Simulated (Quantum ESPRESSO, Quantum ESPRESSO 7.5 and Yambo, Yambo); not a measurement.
## Beyond one shot: CaS (Oldhamite)

How far does self-consistency move the gap of CaS (Oldhamite)?

Calculated with Quantum ESPRESSO 7.5 and Yambo 5.3.0; PBE and many-body steps on it, plane waves.

The database entry behind the starting cell differs from later determinations by our own check (0.1 to 0.3 % short, probably kX units), so it need not match the best structure at ambient conditions.

### Step 1. The structure

The structure is cubic, space group Fm-3m (No. 225). Conventional cell: a = 5.686 Å, b = 5.686 Å, c = 5.686 Å, α = 90.00°, β = 90.00°, γ = 90.00°. Nearest to Ca lie 6 S at 2.84 Å. Nearest to S lie 6 Ca at 2.84 Å. Farther neighbours and most contacts between anions are not listed.

The cell and positions come from the Crystallography Open Database and are kept as given unless a step says otherwise.

### Step 2. Empty states on the mesh, 4×4×4 mesh, 112 bands

This step: Quantum ESPRESSO 7.5; DFT, PBE, plane waves, norm-conserving pseudopotentials.

The sums over transitions need many empty states on a uniform mesh; this step solves for them.

File pw.in:

```
&control
  calculation = 'nscf'
  prefix = 'x'
  outdir = 'o'
  pseudo_dir = 'pseudo'
/
&system
  ibrav = 0
  nat = 2
  ntyp = 2
  ecutwfc = 56.0
  nbnd = 112
  force_symmorphic = .true.
/
&electrons
  conv_thr = 1e-9
  electron_maxstep = 80
  diago_full_acc = .true.
  diago_thr_init = 5e-6
/
ATOMIC_SPECIES
  Ca 40.078 Ca.upf
  S 32.06 S.upf
CELL_PARAMETERS angstrom
  -0.0000000000 2.8430000000 2.8430000000
  2.8430000000 0.0000000000 2.8430000000
  2.8430000000 2.8430000000 0.0000000000
ATOMIC_POSITIONS crystal
  Ca 0.0000000000 0.0000000000 0.0000000000
  S 0.5000000000 0.5000000000 0.5000000000
K_POINTS automatic
  4 4 4 0 0 0
```

Started as:

```
OMP_NUM_THREADS=1 mpirun -n 4 pw.x -nk 4 -in pw.in > pw.out
```

The program printed:

```text
Program PWSCF v.7.5 starts

     This program is part of the open-source Quantum ESPRESSO suite
     for quantum simulation of materials; please cite
         "P. Giannozzi et al., J. Phys.:Condens. Matter 21 395502 (2009);
         "P. Giannozzi et al., J. Phys.:Condens. Matter 29 465901 (2017);
         "P. Giannozzi et al., J. Chem. Phys. 152 154105 (2020);
     in publications or presentations arising from this work. More details at

     Atomic positions and unit cell read from directory:
     o/x.save/

     Message from routine setup:
[...]
k =-0.3536-0.3536 0.3536 (  2186 PWs)   bands (ev):

[...]
86.8095  88.4221  88.4221  88.7445  89.1164  93.6849  93.8713  93.8713
    93.9654  93.9654  94.1131  94.3312  94.4615  95.2295  95.2295  95.8371

          k = 0.3536 0.0000 0.0000 (  2181 PWs)   bands (ev):

     [... further k-points ...]

     highest occupied, lowest unoccupied level (ev):     6.0894    8.4427

     XML data file, pseudopotentials, collected wavefunctions

=------------------------------------------------------------------------------=
   JOB DONE.
=------------------------------------------------------------------------------=
```

Wall time 5.6 s (4 MPI ranks of Intel Xeon Platinum 8259CL at 2.50GHz (Skylake/Cascade Lake), shared host); peak memory 0.3 GiB.

This step gave:

```yaml
gap: 2.353 eV
k_of_the_valence_top: 0, 0, 0
k_of_the_conduction_bottom: 0, -0.5, -0.5
least_direct_gap: 3.162 eV
k_points_computed: 8
lowest_point_of_the_top_converged_band_above_the_valence_top: 85.8463 eV
```

On this mesh the gap is 2.353 eV.

The density comes from a self-consistent run that is not shown.

### Step 3. Conversion and set-up

This step: Yambo 5.3.0; conversion and set-up on PBE, plane waves, norm-conserving pseudopotentials.

The states are converted to the many-body program's format and the q mesh is built.

Started as:

```
(cd o/x.save; p2y > p2y.log; mv SAVE ../..); yambo > setup.log
```

The program printed:

```text
 Yambo, version 5.3.0

 [02] CORE Variables Setup
 =========================

  [02.01] Unit cells
  ==================

  Cell kind             :  FCC
  Atoms in the cell     :  Ca  S
  number of Ca atoms    :  1
  number of S  atoms    :  1

  List of atomic masses
  Mass of Ca    :  40.07800
  Mass of S     :  32.06000

  List of atomic coordinates    : [cc]
  Ca1       :  0.000000  0.000000  0.000000  order 1
  S1       :  5.372491  5.372491  5.372491  order 2

  Alat factors          :  5.372491  5.372491  5.372491 [a.u.]
  Direct lattice volume :  310.1396 [a.u.]
[...]
==========================================

 IBZ Q-points                                      :   8
 BZ  Q-points                                      :   64

 K/Q-points units:
 rlu = crystal or reduced units; cc = cartesian coordinates; iku = interal k-units

 Q [1]          [rlu]:  0.000000  0.000000  0.000000
 Q [2]          [rlu]: -0.43180E-17 -0.43180E-17  0.25000
 Q [3]          [rlu]:  0.86360E-17  0.86360E-17 -0.50000
[...]
Q [7]          [rlu]: -0.11187E-15 -0.50000     -0.50000
 Q [8]          [rlu]:  0.250000 -0.500000 -0.250000

  [03.01] X indexes
  =================

   [03.01.01] Sigma indexes
   ========================

 [06] Game Over & Game summary
```

### Step 4. G0W0

G0W0 replaces the xc potential by the self-energy, built once from these orbitals. Only a window of levels is corrected, while the sums run over the empty bands that the input names.

This step: G0W0 on PBE, plane waves, norm-conserving pseudopotentials.

File gw1.in:

```
HF_and_locXC
gw0
dyson
ppa
em1d
rim_cut
RandQpts= 1000000
RandGvec= 1 RL
EXXRLvcs= 56 Ry
VXCRLvcs= 224 Ry
Chimod= "HARTREE"
% BndsRnXp
 1 | 112 |
%
NGsBlkXp= 12 Ry
% LongDrXp
 1 | 1 | 1 |
%
% GbndRnge
 1 | 112 |
%
DysSolver= "n"
ExtendOut
PPAPntXp= 27.21138 eV
% QPkrange
 1 | 1 | 7 | 10 |
 7 | 7 | 7 | 10 |
%
```

Started as:

```
OMP_NUM_THREADS=1 mpirun -n 4 yambo -F gw1.in -J gw1 -C gw1 > gw1.log
```

The program printed:

```text
 Yambo, version 5.3.0

 [02] CORE Variables Setup
 =========================

  [... cell, symmetries and grids as in the set-up ...]

  [02.05] Energies & Occupations
  ==============================

  [X] === General ===
  [X] Electronic Temperature                        :  0.000000  0.000000 [eV K]
  [X] Bosonic    Temperature                        :  0.000000  0.000000 [eV K]
  [X] Finite Temperature mode                       : no
  [X] El. density                                   :  0.34814E+24 [cm-3]
  [X] Fermi Level                                   :  6.089354 [eV]

  [X] === Gaps and Widths ===
  [X] Conduction Band Min                           :  2.353334 [eV]
  [X] Valence Band Max                              :  0.000000 [eV]
  [X] Filled Bands                                  :   8
  [X] Empty Bands                                   :    9  112
  [X] Direct Gap                                    :  3.162367 [eV]
  [X] Direct Gap localized at k                     :   7
  [X] Indirect Gap                                  :  2.353334 [eV]
  [X] Indirect Gap between kpts                     :   1   7
  [X] Last valence band width                       :  1.553289 [eV]
  [X] 1st conduction band width                     :  2.871780 [eV]

 [03] Transferred momenta grid and indexing
 ==========================================

 IBZ Q-points                                      :   8
 BZ  Q-points                                      :   64

 K/Q-points units:
 rlu = crystal or reduced units; cc = cartesian coordinates; iku = interal k-units

 Q [1]          [rlu]:  0.000000  0.000000  0.000000
 Q [2]          [rlu]: -0.43180E-17 -0.43180E-17  0.25000
 Q [3]          [rlu]:  0.86360E-17  0.86360E-17 -0.50000
 Q [4]          [rlu]:  0.55933E-16  0.25000      0.25000
 Q [5]          [rlu]:  0.31078E-16  0.25000      0.50000
 Q [6]          [rlu]:  0.36392E-16  0.25000     -0.25000
 Q [7]          [rlu]: -0.11187E-15 -0.50000     -0.50000
 Q [8]          [rlu]:  0.250000 -0.500000 -0.250000

 [04] Coloumb potential Random Integration (RIM)
 ===============================================

  [04.01] RIM initialization
  ==========================

  * Diagonal components only detected *

  8 x (sBL volume)        :  0.099975 [a.u.]
  sBZ random points       :  1000000
  Points outside the sBZ  :   7987327
  RL volume               :  0.799802 [a.u.]
  Integrated volume       :  0.801071 [a.u.]

  [04.02] RIM integrals
  =====================

  Gamma point sphere radius             :  0.084188 [a.u.]
  Points outside the sphere             :   799513
  [Int_sBZ(q=0) 1/q^2]*(Vol_sBZ)^(-1/3) =:  7.764325
                                 should be <:  7.795600

  Summary of Coulomb integrals for non-metallic bands |Q|[au] RIM/Bare

  Q [1] 0.100000E-4 0.995988 * Q [2] 0.253206 1.066027
  Q [4] 0.292378 1.065367 * Q [6] 0.413484 1.027704
  Q [5] 0.484853 1.020621 * Q [3] 0.506413 1.018189
  Q [7] 0.584755 1.014680 * Q [8] 0.653776 1.011664

 [05] Dipoles
 ============

  [05.01] Setup: observables and procedures
  =========================================

 [06] Dynamic Dielectric Matrix (PPA)
 ====================================

 [WR./gw1//ndb.pp]---------------------------------------------------------------
  Brillouin Zone Q/K grids (IBZ/BZ)                :    8   64    8   64
  RL vectors                                       :  2733 [WF]
  Coulomb cutoff potential                         : none
  Electronic Temperature                           :  0.000000 [K]
  Bosonic    Temperature                           :  0.000000 [K]
  PPA    diel. fun.  energies                      : Perdew, Burke & Ernzerhof(X)+Perdew, Burke & Ernzerhof(C)
  wavefunctions                                    : Perdew, Burke & Ernzerhof(X)+Perdew, Burke & Ernzerhof(C)
  Global Gauge                                     : length
  X matrix size                                    :  259
  X band range                                     :    1  112
  X e/h energy range                               : -1.000000 -1.000000 [eV]
  X Time ordering                                  : R
  X Hxc Kernel                                     : HARTREE
  X Drude frequency                                :  0.000000  0.000000
  X poles                                          :  100.0000 [o/o]
  RL vectors in the sum                            :  2733
  [r,Vnl] included                                 : yes
  Field direction                                  :  0.577350E-5  0.577350E-5  0.577350E-5
  BZ energy Double Grid                            : no
  BZ energy DbGd points                            : 0
  BZ Q point size factor                           : -1.000000
  X Optical Averaged directions                    : none

 [07] Local Exchange-Correlation + Non-Local Fock
 ================================================

 [VXC] Plane waves :  17477
 [EXS] Plane waves :  2229

 QP @ state[ 1 ] K range:  1  1
 QP @ state[ 1 ] b range:   7  10
 QP @ state[ 2 ] K range:   7   7
 QP @ state[ 2 ] b range:   7  10

 [xc] Functional : Perdew, Burke & Ernzerhof(X)+Perdew, Burke & Ernzerhof(C)
 [xc] LIBXC used to calculate xc functional
  PP Number of Atomic Species                      :  2
  NLCC RL compoments                               :  17477
  PP Number of Atomic Species                      :  2
  NLCC RL compoments                               :  17477

 [xc] E_xc :  -7.463491 [Ha]
      E_xc :  -14.92698 [Ry]

  Local XC kind (lXC) : Perdew, Burke & Ernzerhof(X)+Perdew, Burke & Ernzerhof(C)
  Non-Local XC kind (nlXC) : Hartree-Fock

  Corrections @ K [1] :  [eV]
 <7|nlXC|7> = -16.10278 -0.22024E-17 <7|lXC|7> = -13.12456 -0.37763E-15
 <8|nlXC|8> = -16.10282 -0.57825E-17 <8|lXC|8> = -13.12456  0.000000
 <9|nlXC|9> = -6.219836  0.17466E-17 <9|lXC|9> = -12.19887  0.000000
 <10|nlXC|10> = -6.220115  0.12296E-17 <10|lXC|10> = -12.19887  0.000000

  Corrections @ K [7] :  [eV]
 <7|nlXC|7> = -15.99154 -0.19988E-16 <7|lXC|7> = -12.64876  0.000000
 <8|nlXC|8> = -15.99164 -0.13887E-16 <8|lXC|8> = -12.64876 -0.37763E-15
 <9|nlXC|9> = -5.458618  0.89973E-18 <9|lXC|9> = -10.19978  0.000000
 <10|nlXC|10> = -8.160664  0.15935E-17 <10|lXC|10> = -15.05940  0.37763E-15

 [08] Dyson equation: Newton solver
 ==================================

  [08.01] G0W0 (W PPA)
  ====================

  [  GW  ] Bands range     :    1  112
  [GW/PPA] G damping       :  0.100000 [eV]

  QP @ state[ 1 ] K range:  1  1
  QP @ state[ 1 ] b range:   7  10
  QP @ state[ 2 ] K range:   7   7
  QP @ state[ 2 ] b range:   7  10

   Sc/G bands                                       :    1  112
   Sc/G damping                                     :  0.100000 ev
   Sc bands terminator                              : no
   Sx RL components                                 :  2229

   QP @ state[ 1 ] K range                          :  1  1
   QP @ state[ 1 ] b range                          :   7  10
   QP @ state[ 2 ] K range                          :   7   7
   QP @ state[ 2 ] b range                          :   7  10
   GF energies kind                                 : Perdew, Burke & Ernzerhof(X)+Perdew, Burke & Ernzerhof(C)
   GF WF`s kind                                     : Perdew, Burke & Ernzerhof(X)+Perdew, Burke & Ernzerhof(C)
   Xs energies kind                                 : Perdew, Burke & Ernzerhof(X)+Perdew, Burke & Ernzerhof(C)
   Xs WF`s kind                                     : Perdew, Burke & Ernzerhof(X)+Perdew, Burke & Ernzerhof(C)

 [11] Game Over & Game summary
```

This step gave:

| Property | Result |
| --- | --- |
| G0W0 gap on the points computed | 4.236 eV |
| starting gap on the mesh | 2.353 eV |
| k of the valence top | 0, 0, 0 |
| k of the conduction bottom | 0, -0.5, -0.5 |
| least direct G0W0 gap on the computed points | 5.143 eV |
| Z at the valence top | 0.7895 |
| Z at the conduction bottom | 0.8250 |

The gap on the mesh goes from 2.35 eV to 4.24 eV, a correction of +1.88 eV.

### Step 5. evGW0, cycle 1

This step: evGW0 on PBE, plane waves, norm-conserving pseudopotentials.

gw3.in, as its differences from gw1.in of step 4:

```diff
@@ -25,4 +25,4 @@
 % QPkrange
- 1 | 1 | 7 | 10 |
- 7 | 7 | 7 | 10 |
+ 1 | 8 | 5 | 12 |
 %
+GfnQPdb= "E < ./gw2/ndb.QP"
```

Started as:

```
OMP_NUM_THREADS=1 mpirun -n 4 yambo -F gw3.in -J gw3,gw1_W -C gw3 > gw3.log
```

The program printed:

```text
 Yambo, version 5.3.0

 [02] CORE Variables Setup
 =========================

  [... cell, symmetries and grids as in the set-up ...]

  [02.05] Energies & Occupations
  ==============================

  [X] === General ===
  [X] Electronic Temperature                        :  0.000000  0.000000 [eV K]
  [X] Bosonic    Temperature                        :  0.000000  0.000000 [eV K]
  [X] Finite Temperature mode                       : no
  [X] El. density                                   :  0.34814E+24 [cm-3]
  [X] Fermi Level                                   :  6.089354 [eV]

  [X] === Gaps and Widths ===
  [X] Conduction Band Min                           :  2.353334 [eV]
  [X] Valence Band Max                              :  0.000000 [eV]
  [X] Filled Bands                                  :   8
  [X] Empty Bands                                   :    9  112
  [X] Direct Gap                                    :  3.162367 [eV]
  [X] Direct Gap localized at k                     :   7
  [X] Indirect Gap                                  :  2.353334 [eV]
  [X] Indirect Gap between kpts                     :   1   7
  [X] Last valence band width                       :  1.553289 [eV]
  [X] 1st conduction band width                     :  2.871780 [eV]

 [03] Transferred momenta grid and indexing
 ==========================================

 IBZ Q-points                                      :   8
 BZ  Q-points                                      :   64

 K/Q-points units:
 rlu = crystal or reduced units; cc = cartesian coordinates; iku = interal k-units

 Q [1]          [rlu]:  0.000000  0.000000  0.000000
 Q [2]          [rlu]: -0.43180E-17 -0.43180E-17  0.25000
 Q [3]          [rlu]:  0.86360E-17  0.86360E-17 -0.50000
[...]
[G+QP] Direct Gap localized at k                  :   7
  [G+QP] Indirect Gap                               :  4.235681 [eV]
  [G+QP] Indirect Gap between kpts                  :   1   7
  [G+QP] Last valence band width                    :  1.629665 [eV]
  [G+QP] 1st conduction band width                  :  3.192995 [eV]

  [coarse-grid] Minimum Bare Gap        [ev]:  2.353334
  [coarse-grid] Minimum Gap Correction  [ev]:  1.882347

  Eqp @ K [1]
   -33.9078     -17.5714     -17.5714     -17.5714     -9.72657      0.00000    -0.169943E-3 -0.392692E-5
    6.57028   6.57009   6.57011   5.56937   7.10629   7.10629  15.10506  17.95212
  Eqp @ K [2]
  -33.90354 -17.64528 -17.57714 -17.57714 -10.63733  -1.93575  -0.62780  -0.62764
[...]
Eqp @ K [3]
[...]
Eqp @ K [4]
[...]
Eqp @ K [5]
[...]
[... 2 further k-points ...]
  Eqp @ K [8]
  -33.89565 -17.64578 -17.64578 -17.62249 -10.60890  -1.95094  -1.95114  -1.62967
    7.14759   7.14751   8.50276   9.57790   9.78412  13.11275  14.10356  14.29262

 [07] Dipoles
 ============

  [07.01] Setup: observables and procedures
  =========================================

 [08] Dynamic Dielectric Matrix (PPA)
 ====================================

   Sc/G bands                                       :    1  112
   Sc/G damping                                     :  0.100000 ev
   Sc bands terminator                              : no
   Sx RL components                                 :  2229

   QP @ state[ 1 ] K range                          :   1   8
   QP @ state[ 1 ] b range                          :   5  12
   GF energies kind                                 : Perdew, Burke & Ernzerhof(X)+Perdew, Burke & Ernzerhof(C)+ E < ./gw2/ndb.QP + @E Fit
   GF WF`s kind                                     : Perdew, Burke & Ernzerhof(X)+Perdew, Burke & Ernzerhof(C)
   Xs energies kind                                 : Perdew, Burke & Ernzerhof(X)+Perdew, Burke & Ernzerhof(C)
   Xs WF`s kind                                     : Perdew, Burke & Ernzerhof(X)+Perdew, Burke & Ernzerhof(C)

 [13] Game Over & Game summary
```

Numbers from this step:

| Quantity | Value |
| --- | --- |
| quasiparticle gap on the mesh | 4.405 eV |
| gap of the density functional on the mesh | 2.353 eV |
| k of the valence top | 0, 0, 0 |
| k of the conduction bottom | 0, -0.5, -0.5 |
| least direct quasiparticle gap on the computed points | 5.341 eV |
| Z at the valence top | 0.7976 |
| Z at the conduction bottom | 0.8487 |

Against G0W0 in Yambo (4×4×4 mesh, 112 bands, screening to 163.3 eV, Godby-Needs plasmon pole), the gap moves by +0.170 eV.

The program's own table gives 4.690 eV, which is too large where the input levels are shifted: this version takes Σc at the unshifted level E₀, yet steps from the shifted one. The value above is the Newton step from E₀, E₀ + Z(Σc + Σx − Vxc), rebuilt from the printed columns.

### Step 6. evGW0, cycle 2

The corrected levels of the last cycle go back in.

gw4.in, as its differences from gw3.in of step 5:

```diff
@@ -27,2 +27,2 @@
 %
-GfnQPdb= "E < ./gw2/ndb.QP"
+GfnQPdb= "E < ./gw3_fix/ndb.QP"
```

Started as:

```
OMP_NUM_THREADS=1 mpirun -n 4 yambo -F gw4.in -J gw4,gw1_W -C gw4 > gw4.log
```

The program printed:

```text
 Yambo, version 5.3.0

 [02] CORE Variables Setup
 =========================

  [... cell, symmetries and grids as in the set-up ...]

  [02.05] Energies & Occupations
  ==============================

  [X] === General ===
  [X] Electronic Temperature                        :  0.000000  0.000000 [eV K]
  [X] Bosonic    Temperature                        :  0.000000  0.000000 [eV K]
  [X] Finite Temperature mode                       : no
  [X] El. density                                   :  0.34814E+24 [cm-3]
[...]
Sx RL components                                 :  2229

   QP @ state[ 1 ] K range                          :   1   8
   QP @ state[ 1 ] b range                          :   5  12
   GF energies kind                                 : Perdew, Burke & Ernzerhof(X)+Perdew, Burke & Ernzerhof(C)+ E < ./gw2/ndb.QP + @E Fit+ E < ./gw3_fix/
   GF WF`s kind                                     : Perdew, Burke & Ernzerhof(X)+Perdew, Burke & Ernzerhof(C)
   Xs energies kind                                 : Perdew, Burke & Ernzerhof(X)+Perdew, Burke & Ernzerhof(C)
   Xs WF`s kind                                     : Perdew, Burke & Ernzerhof(X)+Perdew, Burke & Ernzerhof(C)

 [13] Game Over & Game summary
```

Numbers from this step:

* quasiparticle gap on the mesh: 4.445 eV
* gap of the density functional on the mesh: 2.353 eV
* k of the valence top: 0, 0, 0
* k of the conduction bottom: 0, -0.5, -0.5
* least direct quasiparticle gap on the computed points: 5.389 eV

Against the cycle before, the gap moves by +0.039 eV.

The program's own table gives 4.749 eV, which is too large where the input levels are shifted: this version takes Σc at the unshifted level E₀, yet steps from the shifted one. The value above is the Newton step from E₀, E₀ + Z(Σc + Σx − Vxc), rebuilt from the printed columns.

(Part 1 of 2 ends here.)

[Paths, hosts, dates, memory and timing lines, banners, echoed tables and standing remarks are left out of the program output.]

[Logs are printed without paths, hosts, clocks, repeated set-up lines and the standing remarks that a program may print on its own settings, such as how far it seeks lower states.]

[Runs of the session that timed out or met a known fault of the program may be left out.]

[Hosts, paths, dates, database ids (printed as entryN), source tags and the programs' standing remarks are cut or masked in the printed files.]
